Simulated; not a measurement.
**Optical spectrum of BAs, level by level**

How far do the settings move the optical read-outs of BAs?

Program: an electronic-structure code. Level of theory: DFT, PBE, plane-wave PAW, default files, scalar-relativistic, independent-particle optical response without local fields. Results are calculated unless marked as measured.

### Step 1. The starting structure

The structure is cubic, space group F-43m (No. 216). The conventional cell has a = 4.777 Å, b = 4.777 Å, c = 4.777 Å, α = 90.00°, β = 90.00°, γ = 90.00°. As has 4 B at 2.07 Å nearest. Nearest to B lie 4 As at 2.07 Å. Farther neighbours are not listed.

### Step 2. Spectrum

The spectrum is a sum over vertical transitions between filled and empty bands at the fixed density, so many empty bands are needed.

input.yaml reads:

```yaml
crystal:
  lattice:
    - [0.0, 2.3885, 2.3885]
    - [2.3885, 0.0, 2.3885]
    - [2.3885, 2.3885, 0.0]
  atoms:
    - { symbol: As, position: [0.75, 0.75, 0.75] }
    - { symbol: B, position: [0.0, 0.0, 0.0] }
kpoints:
  mp_grid: { grid: [8, 8, 8] }
scf:
  occupations: { method: fixed }
hamiltonian:
  xc: pbe
  pseudopotentials: { kind: paw }
output:
  optics:
    e_range: [0, 22]
    de: 0.05
    sigma: 0.1
    nscf_kmesh: { grid: [12, 12, 12] }
    bands: { spectra_wanted_up_to: 22 }
```

The run is started by

```bash
dft run input.yaml --threads 4 --pin off --max-ram 8192MiB --backend cpu --events-out ev --progress --plain --runs-dir out
```

Numbers of over 12 decimals in the logs are rounded to 6 here.

The program printed:

```text
[...]
Crystal: 2 atoms, lattice volume = 27.252 Å³
Basis set: ecut = 420 eV, 531 PW (Γ)
Bands: 13, of which v1, the nominal top of the filled ones, is band 9 counted from 1 (8 counted from 0)
[...]
Space group: F-43m (ITA 216), of the structure as read, at distance tolerance 3.0e-5 Å
k-points: 29 of 512 (time reversal used)
[...]
preconditioner: auto → none  [insulator: Δε(μ)=1.198 eV  Ē_g=12.415 eV  n_scr=8 (ndim 8)  ℏωp=20.1 eV  f_vac=0.001  ε∞_Penn≈3.6]
[...]
SCF 1 converged in 8 iterations: F = -5012.098094 eV  dr2 = 4.25e-12
[...]
SCF converged after 8 iterations
Free energy (F): -5012.098094 eV
[...]
Fermi energy:    11.126702 eV
[...]
(head of the table of spectra)
# eps_inf(xx yy zz) = 10.100327 10.100327 10.100327
# eps_inf_bands = all
# eps_inf_summed_bands(xx yy zz) = 10.064191 10.064191 10.064191
# eps_inf_completed(xx yy zz) = 10.100327 10.100327 10.100327
# k_sum = mesh_cells
# eps2_relative_error = 0.0019
# eps_inf_relative_error = 0.0037
# f_sum_n_eff(xx yy zz) = 8.700748 8.700748 8.700748 of n_electrons = 18.000000
# f_sum_n_eff_momentum_only(xx yy zz) = 8.342477 8.342477 8.342477
# n_bands = 27
# n_bands_set_by = photon_energy
# valid_up_to_ev = 32.494747
# evaluated_top_ev = 75.300000
# all_electron_strengths = true
# band_completion = completed
# lanczos_steps = 6
# wanted_up_to_ev = 22.000000
# change_inside_cells = 0.0001 (estimated)
```

Elapsed: 3.9 s, on 4 threads of Intel Xeon 6975P-C (Granite Rapids), shared host; peak memory 0.63 GiB; 14 s of CPU time.

Numbers from this step:

| Item | Value |
| --- | --- |
| electronic dielectric constant ε∞, mean over x, y and z (by symmetry where fewer were run) | 10.10 |
| absorption onset, first axis (α over 10⁴ cm⁻¹, or the direct gap if that lies higher) | 3.281 eV |
| main peak of Im epsilon, first axis | 5.589 eV |
| photocurrent from vertical transitions in a film 500 nm thick on a perfect mirror (two passes), AM1.5G, no front reflection, all carriers collected | 0.8648 mA/cm² |
| least direct gap on the mesh | 3.281 eV |
| bands summed | 27 |
| spectra valid up to | 32.49 eV |
| program's estimate of the k-sum error in Im epsilon | 0.19 % |
| electrons in the f-sum | 8.701 |

The Im ε, any direction has structure finer than the step of the table below, so its rows give means over 1 eV, whole bins alone (the curve runs from 0 to 22 eV). Peaks (eV: height): 5.6: 48.4.

Im ε, any direction against photon energy; means over each step:

photon energy (eV), Im ε, any direction and a bar:
```
        2        0.0 
        3        0.6 #
        4        8.9 ###########
        5       19.8 ########################
        6       24.7 ##############################
        7       11.8 ##############
        8        6.1 #######
        9        3.5 ####
       10        2.2 ###
       11        1.8 ##
       12        1.4 ##
       13        1.2 #
       14        0.9 #
       15        0.7 #
       16        0.5 #
       17        0.5 #
       18        0.4 #
       19        0.4 
       20        0.3 
       21        0.2
```

### Step 3. Sum at the mesh points, 12×12×12

How good is the plain sum over mesh points?

Edit input.yaml of step 2 so:

```diff
@@ -21,2 +21,3 @@
     nscf_kmesh: { grid: [12, 12, 12] }
+    kdotp_interpolation: "off"
     bands: { spectra_wanted_up_to: 22 }
```

The program printed:

```text
[...]
Crystal: 2 atoms, lattice volume = 27.252 Å³
Basis set: ecut = 420 eV, 531 PW (Γ)
Bands: 13, of which v1, the nominal top of the filled ones, is band 9 counted from 1 (8 counted from 0)
[...]
k-points: 29 of 512 (time reversal used)
[...]
SCF 1 converged in 8 iterations: F = -5012.098094 eV  dr2 = 4.25e-12
[...]
SCF converged after 8 iterations
Free energy (F): -5012.098094 eV
[...]
Fermi energy:    11.126702 eV
[...]
(head of the table of spectra)
# eps_inf(xx yy zz) = 10.136161 10.136161 10.136161
# eps_inf_bands = all
# eps_inf_summed_bands(xx yy zz) = 10.099972 10.099972 10.099972
# eps_inf_completed(xx yy zz) = 10.136161 10.136161 10.136161
# k_sum = mesh_points (output.optics.kdotp_interpolation: off)
# eps_inf_relative_error = 0.0089
# f_sum_n_eff(xx yy zz) = 8.702849 8.702849 8.702849 of n_electrons = 18.000000
# f_sum_n_eff_momentum_only(xx yy zz) = 8.348270 8.348270 8.348270
# n_bands = 27
# n_bands_set_by = photon_energy
# valid_up_to_ev = 32.494747
# evaluated_top_ev = 75.000000
# all_electron_strengths = true
# band_completion = completed
# lanczos_steps = 7
# wanted_up_to_ev = 22.000000
```

Wall time 1.7 s (4 threads); peak memory 0.35 GiB; 5.4 s of CPU time.

This step gave:

```
electronic dielectric constant ε∞, mean over x, y and z (by symmetry where fewer were run) : 10.14
electrons in the f-sum                                                                     : 8.703
```

The sum runs over mesh points 0.19 Å⁻¹ apart with no interpolation, so peaks are partly noise of the mesh and static values carry its error.

The Im ε has structure finer than the step of the table below, so its rows give means over 0.5 eV, whole bins alone (the curve runs from 0 to 22 eV). Peaks (eV: height): base run 5.60: 48.4; sum at the mesh points, 12×12×12 4.50: 17.4, 4.85: 25.2, 5.55: 63.5, 6.55: 37.8.

The runs together. Im ε against photon energy; means over each step:

| photon energy (eV) | base run | sum at the mesh points, 12×12×12 |
| --- | --- | --- |
| 2.5 | 0 | 0 |
| 3.0 | 0.0618 | 0.198 |
| 3.5 | 3.71 | 3.55 |
| 4.0 | 8.68 | 10.1 |
| 4.5 | 14.6 | 12.7 |
| 5.0 | 18.0 | 18.8 |
| 5.5 | 34.8 | 36.8 |
| 6.0 | 20.7 | 12.0 |
| 6.5 | 14.8 | 25.0 |
| 7.0 | 11.5 | 9.53 |
| 7.5 | 8.54 | 7.24 |
| 8.0 | 5.98 | 4.77 |
| 8.5 | 4.47 | 3.55 |
| 9.0 | 3.44 | 5.46 |
| 9.5 | 2.74 | 2.98 |
| 10.0 | 2.22 | 2.16 |
| 10.5 | 1.75 | 1.14 |
| 11.0 | 1.85 | 1.53 |
| 11.5 | 1.59 | 1.90 |
| 12.0 | 1.33 | 1.40 |
| 12.5 | 1.24 | 1.40 |
| 13.0 | 1.17 | 0.878 |
| 13.5 | 1.01 | 1.06 |
| 14.0 | 0.881 | 1.12 |
| 14.5 | 0.797 | 0.551 |
| 15.0 | 0.741 | 0.735 |
| 15.5 | 0.641 | 0.674 |
| 16.0 | 0.531 | 0.513 |
| 16.5 | 0.506 | 0.643 |
| 17.0 | 0.496 | 0.390 |
| 17.5 | 0.444 | 0.480 |
| 18.0 | 0.410 | 0.373 |
| 18.5 | 0.400 | 0.404 |
| 19.0 | 0.384 | 0.459 |
| 19.5 | 0.355 | 0.316 |
| 20.0 | 0.276 | 0.304 |
| 20.5 | 0.240 | 0.158 |
| 21.0 | 0.201 | 0.245 |
| 21.5 | 0.147 | 0.176 |

ε∞ stays at 10.1 and the least direct gap stays at 3.28 eV, in 44 % of the base run's time.

### Step 4. Norm-conserving files

The geometry of step 2 again, with the potentials and the cutoff changed.

Another family of potentials for the same physics.

This step: DFT, PBE, plane waves, norm-conserving files, scalar-relativistic, independent-particle optical response without local fields.

Edit input.yaml of step 3 so:

```diff
@@ -14,3 +14,3 @@
   xc: pbe
-  pseudopotentials: { kind: paw }
+  pseudopotentials: { kind: nc }
 output:
@@ -21,3 +21,2 @@
     nscf_kmesh: { grid: [12, 12, 12] }
-    kdotp_interpolation: "off"
     bands: { spectra_wanted_up_to: 22 }
```

The cutoff isn't typed and follows the default for these files.

The program printed:

```text
[...]
Crystal: 2 atoms, lattice volume = 27.252 Å³
Basis set: ecut = 1142.878222 eV, 2421 PW (Γ)
Bands: 13, of which v1, the nominal top of the filled ones, is band 9 counted from 1 (8 counted from 0)
[...]
k-points: 29 of 512 (time reversal used)
[...]
SCF 1 converged in 7 iterations: F = -2967.313779 eV  dr2 = 1.11e-8
[...]
SCF converged after 7 iterations
Free energy (F): -2967.313779 eV
[...]
Fermi energy:    11.347510 eV
[...]
(head of the table of spectra)
# eps_inf(xx yy zz) = 10.057635 10.057635 10.057635
# eps_inf_bands = all
# eps_inf_summed_bands(xx yy zz) = 9.997804 9.997804 9.997804
# eps_inf_completed(xx yy zz) = 10.057635 10.057635 10.057635
# k_sum = mesh_cells
# eps2_relative_error = 0.0019
# eps_inf_relative_error = 0.0037
# f_sum_n_eff(xx yy zz) = 9.692584 9.692584 9.692584 of n_electrons = 18.000000
# f_sum_n_eff_momentum_only(xx yy zz) = 8.392091 8.392091 8.392091
# n_bands = 28
# n_bands_set_by = photon_energy
# valid_up_to_ev = 35.545645
# evaluated_top_ev = 77.200000
# band_completion = completed
# lanczos_steps = 10
# wanted_up_to_ev = 22.000000
# change_inside_cells = 0.0002 (estimated)
```

It took 5.5 s on 4 threads; peak memory 0.72 GiB.

This step gave:

```
electronic dielectric constant ε∞, mean over x, y and z (by symmetry where fewer were run)                                                          : 10.06
absorption onset, first axis (α over 10⁴ cm⁻¹, or the direct gap if that lies higher)                                                               : 3.287 eV
main peak of Im epsilon, first axis                                                                                                                 : 5.594 eV
photocurrent from vertical transitions in a film 500 nm thick on a perfect mirror (two passes), AM1.5G, no front reflection, all carriers collected : 0.8504 mA/cm²
least direct gap on the mesh                                                                                                                        : 3.287 eV
bands summed                                                                                                                                        : 28
spectra valid up to                                                                                                                                 : 35.55 eV
electrons in the f-sum                                                                                                                              : 9.693
```

The Im ε has structure finer than the step of the table below, so its rows give means over 1 eV, whole bins alone (the curve runs from 0 to 22 eV). Peaks (eV: height): base run 5.6: 48.4; norm-conserving files 5.6: 48.2.

The runs together. Table of Im ε by photon energy; means over each step:

| photon energy (eV) | base run | norm-conserving files |
| --- | --- | --- |
| 2 | 0 | 0 |
| 3 | 0.638 | 0.613 |
| 4 | 8.85 | 8.74 |
| 5 | 19.8 | 19.5 |
| 6 | 24.7 | 24.6 |
| 7 | 11.8 | 11.8 |
| 8 | 6.09 | 6.05 |
| 9 | 3.49 | 3.45 |
| 10 | 2.22 | 2.19 |
| 11 | 1.76 | 1.73 |
| 12 | 1.36 | 1.33 |
| 13 | 1.15 | 1.13 |
| 14 | 0.886 | 0.864 |
| 15 | 0.731 | 0.711 |
| 16 | 0.546 | 0.529 |
| 17 | 0.488 | 0.470 |
| 18 | 0.414 | 0.399 |
| 19 | 0.384 | 0.369 |
| 20 | 0.285 | 0.272 |
| 21 | 0.198 | 0.190 |

ε∞ stays at 10.1, the least direct gap hardly moves (3.281 to 3.287 eV), the onset hardly moves (3.281 to 3.287 eV) and the main peak stays at 5.59 eV, at 1.4 times the base run's time.

### Step 5. All-electron LAPW

The same functional with all electrons and no frozen core.

This step: DFT, PBE, all-electron LAPW, scalar-relativistic, independent-particle optical response without local fields.

Edit input.yaml of step 4 so:

```diff
@@ -14,3 +14,3 @@
   xc: pbe
-  pseudopotentials: { kind: nc }
+  pseudopotentials: { kind: all_electron, lapw: {} }
 output:
```

The program printed:

```text
[...]
Crystal: 2 atoms, lattice volume = 27.252 Å³
Basis set: ecut = 373.250555 eV, 459 PW (Γ), exchange–correlation at level 2
Bands: 18, of which v1, the nominal top of the filled ones, is band 14 counted from 1 (13 counted from 0)
[...]
k-points: 29 of 512 (time reversal used)
[...]
SCF 1 converged in 9 iterations: F = -62200.165960 eV  dr2 = 4.06e-13
[...]
SCF converged after 9 iterations
Free energy (F): -62200.165960 eV
[...]
Fermi energy:    11.725265 eV
[...]
(head of the table of spectra)
# eps_inf(xx yy zz) = 10.093812 10.093812 10.093812
# eps_inf_bands = summed_not_served
# eps_inf_summed_bands(xx yy zz) = 10.093812 10.093812 10.093812
# eps_inf_relative_error = 0.0089
# f_sum_n_eff(xx yy zz) = 9.697323 9.697323 9.697323 of n_electrons = 28.000000
# n_bands = 35
# n_bands_set_by = photon_energy
# valid_up_to_ev = 37.899515
# evaluated_top_ev = 229.800000
```

Elapsed: 4.3 s, on 4 threads; peak memory 0.37 GiB; 15 s of CPU time.

This step gave:

```
electronic dielectric constant ε∞, mean over x, y and z (by symmetry where fewer were run) : 10.09
least direct gap on the mesh                                                               : 3.284 eV
bands summed                                                                               : 35
spectra valid up to                                                                        : 37.90 eV
electrons in the f-sum                                                                     : 9.697
```

The sum runs over mesh points 0.19 Å⁻¹ apart with no interpolation, so peaks are partly noise of the mesh and static values carry its error.

The Im ε has structure finer than the step of the table below, so its rows give means over 1 eV, whole bins alone (the curve runs from 0 to 22 eV). Peaks (eV: height): base run 5.6: 48.4; all-electron LAPW 4.5: 17.4, 4.8: 25.3, 5.5: 63.4, 6.5: 37.8.

The runs together. Table of Im ε by photon energy; means over each step:

```
photon energy (eV)  base run  all-electron LAPW
                 2         0                  0
                 3     0.638              0.488
                 4      8.85               9.59
                 5      19.8               20.3
                 6      24.7               22.3
                 7      11.8               13.9
                 8      6.09               4.53
                 9      3.49               4.48
                10      2.22               2.19
                11      1.76               1.58
                12      1.36               1.57
                13      1.15              0.996
                14     0.886              0.979
                15     0.731              0.711
                16     0.546              0.528
                17     0.488              0.495
                18     0.414              0.406
                19     0.384              0.394
                20     0.285              0.260
                21     0.198              0.222
```

ε∞ stays at 10.1 and the least direct gap stays at 3.28 eV, at about the same cost. This run lacks the estimate for the higher bands; the summed bands alone gave 10.1 in the other. Part of this change is the error of a sum at mesh points without interpolation, not the method.

### Step 6. Runs side by side

Times are for 4 threads of Intel Xeon 6975P-C (Granite Rapids), shared host. The series side by side:

```
no.                                                 run  electronic dielectric constant ε∞, mean over x, y and z (by symmetry where fewer were run)  least direct gap on the mesh (eV)   time  memory (GiB)
  1                                            spectrum                                                                                       10.10                              3.281  3.9 s          0.63
  2  sum at the mesh points, 12×12×12 (k not converged)                                                                                       10.14                              3.281  1.7 s          0.35
  3                               norm-conserving files                                                                                       10.06                              3.287  5.5 s          0.72
  4                 all-electron LAPW (k not converged)                                                                                       10.09                              3.284  4.3 s          0.37
```

### Step 7. Outcome

```
electronic dielectric constant ε∞, mean over x, y and z (by symmetry where fewer were run) (independent particles)                                  : 10.1
absorption onset, first axis (α over 10⁴ cm⁻¹, or the direct gap if that lies higher)                                                               : 3.28 eV
main peak of Im epsilon, first axis                                                                                                                 : 5.59 eV
photocurrent from vertical transitions in a film 500 nm thick on a perfect mirror (two passes), AM1.5G, no front reflection, all carriers collected : 0.865 mA/cm²
```

ε∞ changes by under 1 % in “norm-conserving files”, “sum at the mesh points, 12×12×12” and “all-electron LAPW”. Lines 0.1 eV wide carry a tail of absorption under the direct gap, past the threshold already at 3.20 eV. Excitons and phonon-assisted transitions are missing, and so are local fields; PBE gaps are as a rule too small, which pulls the onset down and ε∞ up. In the base run ε includes the program's bounded estimate of what the bands above those summed add.

[Logs are printed without paths, hosts, clocks, repeated set-up lines and the standing remarks that a program may print on its own settings, such as how far it seeks lower states.]

[Hosts, paths, dates, database ids (printed as entryN), source tags and the programs' standing remarks are cut or masked in the printed files.]
